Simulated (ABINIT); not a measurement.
# BN (F-43m): zero-point renormalisation of the gap, part 2 of 2

Aim: how phonons shift the band gap of BN (F-43m), at zero temperature and above.

ABINIT 10.8.3; DFT LDA, scalar-relativistic, plane waves, PseudoDojo norm-conserving pseudopotentials.

So far. Step 8 (Dispersion): All branches are real along the path. Step 9 (Sums over the zone): At 300 K the heat capacity has reached 31 % of the Dulong-Petit value. The relaxed cell has a = 3.582 Å (conventional setting).

## (12) Electron-phonon self-energy (continued)

Electron-phonon part alone, no thermal expansion. Table of change of the gap by temperature:

```csv
temperature (K),on the mass shell (meV),linearised quasiparticle (meV)
0,-327,-282
100,-327,-282
200,-327,-284
300,-332,-287
400,-344,-295
500,-360,-306
600,-381,-321
700,-404,-337
800,-429,-353
```

At 0 K, on the mass shell, the valence top moves by +143 meV and the conduction bottom by -184 meV; Fan and Debye-Waller terms largely cancel.

## (13) Electron-phonon self-energy

The sum is carried to a 12×12×12 mesh with interpolated potentials, at a broadening of 0.1 eV.

The input, zpr.abi:

```
# electron-phonon self-energy
optdriver 7
eph_task 4
getwfk_filepath "nscfo_WFK"
getddb_filepath "all_DDB"
getdvdb_filepath "all_DVDB"
getpot_filepath "gso_POT"
eph_stern 1
ddb_ngqpt 4 4 4
eph_ngqpt_fine 12 12 12
eph_intmeth 1
zcut 0.1 eV
tmesh 0.0 100.0 9
gw_qprange 0
symsigma 1
eph_np_pqbks 1 16 1 1 1
dipquad 0
quadquad 0
prtphdos 0
ph_nqpath 0

# basis, mesh and filling
ecut 36.0
ngkpt 24 24 24
nshiftk 1
shiftk 0.0 0.0 0.0
istwfk *1
occopt 1
nband 10
nstep 100
diemac 9.0
prtebands 0
prtgsr 0
useylm 1

# cell and atoms
acell 4.785907923 4.785907923 4.785907923
rprim 
    -0.7071067812 0.0 0.7071067812
    0.0 0.7071067812 0.7071067812
    -0.7071067812 0.7071067812 0.0
ntypat 2
znucl 5 7
natom 2
typat 1 2
xred 
    0.0 0.0 0.0
    0.75 0.75 0.75
pp_dirpath "./pseudo"
pseudos "B.upf, N.upf"
```

On the command line:

```
> OMP_NUM_THREADS=1 mpirun -n 16 abinit zpr.abi > zpr.log
```

Elapsed: 6.6 s, on 16 MPI ranks of Arm Neoverse V2, shared host.

Numbers from this step:

```yaml
zero_point_shift_of_the_gap: -312 meV
shift_of_the_gap_at_300_k: -321 meV
```

At zero temperature. Terms at the band edges:

```csv
edge,k (fractions),Kohn-Sham level (eV),Fan (meV),Debye-Waller (meV),sum (meV),Z
valence top,0 0 0,8.375,-2225,2374,149,0.869
conduction bottom,0.5 0.5 0,12.83,-488,325,-163,0.929
```

At 0 K, on the mass shell, the valence top moves by +149 meV and the conduction bottom by -163 meV; Fan and Debye-Waller terms largely cancel.

## (14) Electron-phonon self-energy

The sum is carried to a 24×24×24 mesh with interpolated potentials, at a broadening of 0.1 eV.

Changes to zpr.abi since step 13:

```diff
@@ -9,3 +9,3 @@
 ddb_ngqpt 4 4 4
-eph_ngqpt_fine 12 12 12
+eph_ngqpt_fine 24 24 24
 eph_intmeth 1
```

Run time: 21 s. Hardware: 16 MPI ranks.

Numbers from this step:

* zero-point shift of the gap: -341 meV
* shift of the gap at 300 K: -351 meV

At zero temperature. Terms at the band edges:

```csv
edge,k (fractions),Kohn-Sham level (eV),Fan (meV),Debye-Waller (meV),sum (meV),Z
valence top,0 0 0,8.375,-2218,2383,165,0.838
conduction bottom,0.5 0.5 0,12.83,-503,326,-176,0.898
```

At 0 K, on the mass shell, the valence top moves by +165 meV and the conduction bottom by -176 meV; Fan and Debye-Waller terms largely cancel.

## (15) Band edges against temperature

On the same mesh the broadening is made smaller; the limit of no broadening needs ever denser meshes.

Changes to zpr.abi since step 14:

```diff
@@ -11,3 +11,3 @@
 eph_intmeth 1
-zcut 0.1 eV
+zcut 0.02 eV
 tmesh 0.0 100.0 9
```

It took 21 s on 16 MPI ranks; 5.5 min of CPU time.

Numbers from this step:

```
zero-point shift of the gap : -349 meV
shift of the gap at 300 K   : -359 meV
```

At zero temperature. Terms at the band edges:

```csv
edge,k (fractions),Kohn-Sham level (eV),Fan (meV),Debye-Waller (meV),sum (meV),Z
valence top,0 0 0,8.375,-2212,2383,170,0.798
conduction bottom,0.5 0.5 0,12.83,-505,326,-179,0.883
```

At 0 K, on the mass shell, the valence top moves by +170 meV and the conduction bottom by -179 meV; Fan and Debye-Waller terms largely cancel.

## (16) The sums compared

A converged shift doesn't depend on mesh or broadening.

On the mass shell; meshes finer than the solved one use interpolated potentials. Shifts by mesh:

```csv
q mesh of the sum,broadening (eV),shift at 0 K (meV),shift at 300 K (meV),CPU time (s)
4x4x4,0.1,-327,-332,36
12x12x12,0.1,-312,-321,100.8
24x24x24,0.1,-341,-351,330.4
24x24x24,0.02,-349,-359,329.1
```

## (17) Summary of results

| Item | Value |
| --- | --- |
| space group after relaxation | F-43m |
| volume per atom | 5.74 Å³ |
| highest optical zone-centre mode (no LO-TO term) | 1069 cm⁻¹ |
| highest mode moved by the LO-TO term | 1301 cm⁻¹ |
| mean high-frequency dielectric constant | 4.51 |
| largest Born charge in size (third of the trace) | 1.88 e |
| mean static dielectric constant | 6.68 |
| q mesh | 4×4×4 |
| lowest mode on the q mesh (acoustic ones at the zone centre apart) | 355.4 cm⁻¹ |
| zero-point energy per atom | 161.1 meV |
| heat capacity at 300 K | 7.83 J/(mol atoms K) |
| vibrational entropy at 300 K | 3.26 J/(mol atoms K) |
| Kohn-Sham gap on the mesh | 4.46 eV |
| zero-point shift of the gap | -349 meV |
| shift of the gap at 300 K | -359 meV |
| imaginary modes on the q mesh | none |

Electron-phonon coupling alone, on the mass shell and without the expansion of the lattice, changes the 4.46 eV Kohn-Sham gap of BN (F-43m) by -349 meV at 0 K and by -359 meV at 300 K, in the last sum; the other sums gave -327, -312 and -341 meV at 0 K. At the LDA level the optical modes of BN (F-43m) at the zone centre (no LO-TO term) lie at 1069 cm⁻¹. The base run prints -0.95 GPa, mostly the error of a finite basis; the relaxation, with a smoothed and higher cutoff, had brought the cell to rest. Along the directions run, the highest mode that the macroscopic field moves lies at 1301 cm⁻¹. Lattice motion raises the mean dielectric constant from 4.507 to 6.675. The Lyddane-Sachs-Teller relation holds: (ωLO/ωTO)² is 1.48 and ε₀/ε∞ is 1.48. These are harmonic frequencies at zero temperature: anharmonic shifts and linewidths and thermal expansion are left out. The structure comes from a database and need not be the phase that is stable at ambient conditions.

Calculation against experiment:

| quantity | measured | LDA PseudoDojo norm-conserving, ABINIT |
| --- | --- | --- |
| lattice constant a (Å) | 3.6152 | 3.582 (-0.9 %) |
| Raman mode, TO mode at zone centre (cm⁻¹) | 1053.93 | 1069 (+1.4 %) |

Measured values from arxiv:cond-mat/0702656 (2007).

Verdict: The lattice constant a is off by -0.9 %: fair agreement. The Raman mode is off by +1.4 %: good agreement. The grades are ours: good and fair within 0.7 and 1.5 % for the lattice constant a and 3 and 7 % for the Raman mode. For lattice constants and Raman mode the calculation has a static lattice, without zero-point motion or thermal expansion (measured at up to 300 K).

[Host names and launcher messages were left out of these logs when they were recorded.]

[Logs are printed without paths, hosts, clocks, repeated set-up lines and the standing remarks that a program may print on its own settings, such as how far it seeks lower states.]

[Hosts, paths, dates, database ids (printed as entryN), source tags and the programs' standing remarks are cut or masked in the printed files.]
